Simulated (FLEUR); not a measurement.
# Magnetic state of NaCrO2 from several starts, part 3 of 3

Wanted: the moments of NaCrO2 and the energy of each order that was tried.

FLEUR MaX-R8.1; PBEsol; all-electron FLAPW, Dirac cores, scalar-relativistic bands.

So far, largest spin moment in the muffin-tin sphere (μB): step 2 (start 1: ferro +) 2.82; step 3 (order 2, typed as antiferro q=(1/2,1/2,1/2) +-) 2.82; step 4 (start 3: antiferro q=(0,0,1/2) +-) 2.70.

### 5. Start 4: no spin polarisation

Without spin polarisation no moment can form, so the difference from the other runs is what forming moments gains.

The k list default-1 (kpts.xml, not shown) is a Γ-centred 8×8×8 mesh.

File inp.xml:

```
<?xml version="1.0" encoding="UTF-8" standalone="no"?>
<fleurInput fleurInputVersion="0.39">
   <comment>
      NaCrO2
   </comment>
   <calculationSetup>
      <cutoffs Kmax="4.4" Gmax="13.2" GmaxXC="13.2" numbands="0"/>
      <scfLoop itmax="130" minDistance="0.00002" maxIterBroyd="15" imix="Anderson" alpha="0.05" precondParam="0.0" spinf="2.0" sdNocoIR="T"/>
      <coreElectrons ctail="T" frcor="F" kcrel="0" coretail_lmax="0"/>
      <xcFunctional name="PBEs" relativisticCorrections="F"/>
      <magnetism jspins="1"/>
      <soc l_soc="F" theta="0.0" phi="0.0" spav="F"/>
      <expertModes spex="0" secvar="F"/>
      <geometryOptimization l_f="F" forcealpha="1.0" forcemix="BFGS" epsdisp="0.00001" epsforce="0.00001"/>
      <ldaU l_linMix="F" mixParam="0.05" spinf="1.0"/>
   </calculationSetup>
   <cell>
      <bzIntegration valenceElectrons="35.0" mode="hist" fermiSmearingEnergy="0.00293995">
         <kPointListSelection listName="default-1"/>
         <xi:include xmlns:xi="http://www.w3.org/2001/XInclude" href="kpts.xml"> </xi:include>
      </bzIntegration>
      <xi:include xmlns:xi="http://www.w3.org/2001/XInclude" href="sym.xml"> </xi:include>
      <bulkLattice scale="1.0">
         <bravaisMatrix>
            <row-1>    2.8086057184956266     1.6215492676149814    10.0567444898962783</row-1>
            <row-2>   -2.8086057184956266     1.6215492676149814    10.0567444898962783</row-2>
            <row-3>    0.0000000000000000    -3.2430985352299628    10.0567444898962783</row-3>
         </bravaisMatrix>
      </bulkLattice>
   </cell>
   <atomSpecies>
      <species name="Sodium (Na)" element="Na" atomicNumber="11">
         <mtSphere radius="2.8" gridPoints="925" logIncrement="0.012"/>
         <atomicCutoffs lmax="10" lnonsphr="8"/>
         <electronConfig flipSpins="F">
            <coreConfig>(1s1/2)</coreConfig>
            <valenceConfig>(2s1/2) (2p1/2) (2p3/2) (3s1/2)</valenceConfig>
            <stateOccupation state="(3s1/2)" spinUp="0.500000" spinDown="0.500000"/>
         </electronConfig>
         <energyParameters s="3" p="3" d="3" f="4"/>
         <lo type="SCLO" l="0" n="2" eDeriv="0"/>
         <lo type="SCLO" l="1" n="2" eDeriv="0"/>
      </species>
      <species name="Chromium (Cr)" element="Cr" atomicNumber="24">
         <mtSphere radius="2.37" gridPoints="783" logIncrement="0.015"/>
         <atomicCutoffs lmax="8" lnonsphr="6"/>
         <electronConfig flipSpins="F">
            <coreConfig>(1s1/2) (2s1/2) (2p1/2) (2p3/2)</coreConfig>
            <valenceConfig>(3s1/2) (3p1/2) (3p3/2) (4s1/2) (3d3/2) (3d5/2)</valenceConfig>
            <stateOccupation state="(4s1/2)" spinUp="0.500000" spinDown="0.500000"/>
            <stateOccupation state="(3d3/2)" spinUp="1.000000" spinDown="1.000000"/>
            <stateOccupation state="(3d5/2)" spinUp="1.500000" spinDown="1.500000"/>
         </electronConfig>
         <energyParameters s="4" p="4" d="3" f="4"/>
         <lo type="SCLO" l="0" n="3" eDeriv="0"/>
         <lo type="SCLO" l="1" n="3" eDeriv="0"/>
      </species>
      <species name="Oxygen (O)" element="O" atomicNumber="8">
         <mtSphere radius="1.34" gridPoints="443" logIncrement="0.024"/>
         <atomicCutoffs lmax="6" lnonsphr="4"/>
         <electronConfig flipSpins="F">
            <coreConfig>(1s1/2)</coreConfig>
            <valenceConfig>(2s1/2) (2p1/2) (2p3/2)</valenceConfig>
            <stateOccupation state="(2p1/2)" spinUp="0.666667" spinDown="0.666667"/>
            <stateOccupation state="(2p3/2)" spinUp="1.333333" spinDown="1.333333"/>
         </electronConfig>
         <energyParameters s="2" p="2" d="3" f="4"/>
      </species>
   </atomSpecies>
   <atomGroups>
      <atomGroup species="Sodium (Na)">
         <relPos label="                   1">1.000/2.000 1.000/2.000 1.000/2.000</relPos>
         <force calculate="T" relaxXYZ="TTT"/>
      </atomGroup>
      <atomGroup species="Chromium (Cr)">
         <relPos label="                   2">.0000000000 .0000000000 .0000000000</relPos>
         <force calculate="T" relaxXYZ="TTT"/>
      </atomGroup>
      <atomGroup species="Oxygen (O)">
         <relPos label="                   3">.2671962800 .2671962800 .2671962800</relPos>
         <relPos label="                   4">-.2671962800 -.2671962800 -.2671962800</relPos>
         <force calculate="T" relaxXYZ="TTT"/>
      </atomGroup>
   </atomGroups>
   <output dos="F" band="F" slice="F">
      <bandDOS minEnergy="-.5*Htr" maxEnergy="0.5*Htr" sigma="0.015" storeEVData="T"/>
      <plotting iplot="0" polar="F">
         <plot TwoD="T" vec1="  1.0  0.0  0.0" vec2="  0.0  1.0  0.0" vec3="  0.0  0.0  1.0" zero="  0.0  0.0  0.0" file="plot"/>
      </plotting>
      <moessbauerParams electricFieldGradient="F" isomerShift="F" coreHyperfine="F" valenceHyperfine="F"/>
   </output>
</fleurInput>
```

File crystal.txt:

```
NaCrO2
&input film=F cartesian=F /
1.48625014066  0.85808691879  5.32180000000
-1.48625014066  0.85808691879  5.32180000000
0.00000000000  -1.71617383758  5.32180000000
1.8897261246
1.0 1.0 1.0

4
11 0.50000000000  0.50000000000  0.50000000000
24 0.00000000000  0.00000000000  0.00000000000
8 0.26719628000  0.26719628000  0.26719628000
8 0.73280372000  0.73280372000  0.73280372000

&kpt div1=8 div2=8 div3=8 gamma=T /
```

Launch:

```
OMP_NUM_THREADS=1 inpgen -f crystal.txt > inpgen.log  # inp.xml is then edited as shown
OMP_NUM_THREADS=1 mpirun -n 4 fleur_MPI > fleur.log
```

The program printed:

```text
[banner, memory and clock lines left out]
Welcome to FLEUR        (www.flapw.de)
      MaX-Release 8.1          (www.max-centre.eu)

 ========== k-point set info ==========
 Selected k-point list: default-1
 k-point list type: mesh
 0 x 0 x 0
 Number of k points: 68

 [... set-up left out ...]
 Iteration:     1   Distance:      39.95209938 me/bohr^3
 Iteration:     2   Distance:      33.02517817 me/bohr^3
 Iteration:     3   Distance:      14.45417437 me/bohr^3
 Iteration:     4   Distance:      20.99156721 me/bohr^3
 Iteration:     5   Distance:       7.48245978 me/bohr^3
[...]
<FermiEnergy value="0.5351108513" units="Htr"/>
         [... left out ...]
         <totalEnergy value="    -1361.9830890012" units="Htr">
            <sumOfEigenvalues value="     -755.6478393034">
               <coreElectrons value="-745.0750646080"/>
               <valenceElectrons value="-10.5727746954"/>
            </sumOfEigenvalues>
         [... left out ...]
            <freeEnergy value="-1361.9866402867"/>
            <extrapolationTo0K value="-1361.9848646440"/>
         </totalEnergy>
         <densityConvergence units="me/bohr^3">
            <chargeDensity spin="1" distance="0.0000117274"/>
         </densityConvergence>
      </iteration>
```

Run time: 49 s. Hardware: 4 MPI ranks of Arm Neoverse V1, shared host; peak memory 0.26 GiB.

This step gave:

```
free energy                                                       : -37061.5445 eV
program's band gap on this mesh (in a metal only a level spacing) : 0.03903 eV
final state                                                       : non-magnetic (no spin polarisation)
```

It lies 1038 meV a seeded atom over the first start.

### 6. Ranking

Free energies are divided by the number of seeded atoms, so that cells of unlike size compare. Wavevectors q in the names are fractions of the primitive cell's reciprocal vectors.

Orders:

```csv
start,final state,typed order kept,energy over the lowest (meV a seeded atom),largest sphere moment (μB),net moment (μB a primitive cell),mesh matched,CPU time (s)
ferro +,ferromagnetic,yes,65.35,2.823,3,yes,326.5
"antiferro q=(1/2,1/2,1/2) +-",antiferromagnetic,yes,65.26,2.821,0,yes,2904
"antiferro q=(0,0,1/2) +-",antiferromagnetic,yes,0,2.696,0,yes,1917
no spin polarisation,non-magnetic,-,1104,0,0,yes,194.2
```

### 7. What came out

| Quantity | Value |
| --- | --- |
| lowest state found | antiferromagnetic (typed antiferro q=(0,0,1/2) +-) |
| largest site spin moment | 2.70 μB |
| next finished state | antiferromagnetic, 65.3 meV a seeded atom higher |
| energy gained by spin polarisation | 1104 meV a seeded atom |

What this shows: The lowest state found is antiferromagnetic, reached from the start antiferro q=(0,0,1/2) +-, with moments up to 2.70 μB. The next finished state costs 65 meV a seeded atom. Forming the largest moments gains far more than ordering them, so they should outlast the ordering temperature. Only 4 starts were tried; other patterns of signs, canted and longer-period orders were not.

[Logs and program files are shortened in this print: banners, set-up blocks, solver, clock and traceback lines can be left out without a mark of their own.]

[Logs are printed without paths, hosts, clocks, repeated set-up lines and the standing remarks that a program may print on its own settings, such as how far it seeks lower states.]

[Hosts, paths, dates, database ids (printed as entryN), source tags and the programs' standing remarks are cut or masked in the printed files.]

[Where a cell is said to come from a database of computed structures, the database is the Materials Project.]
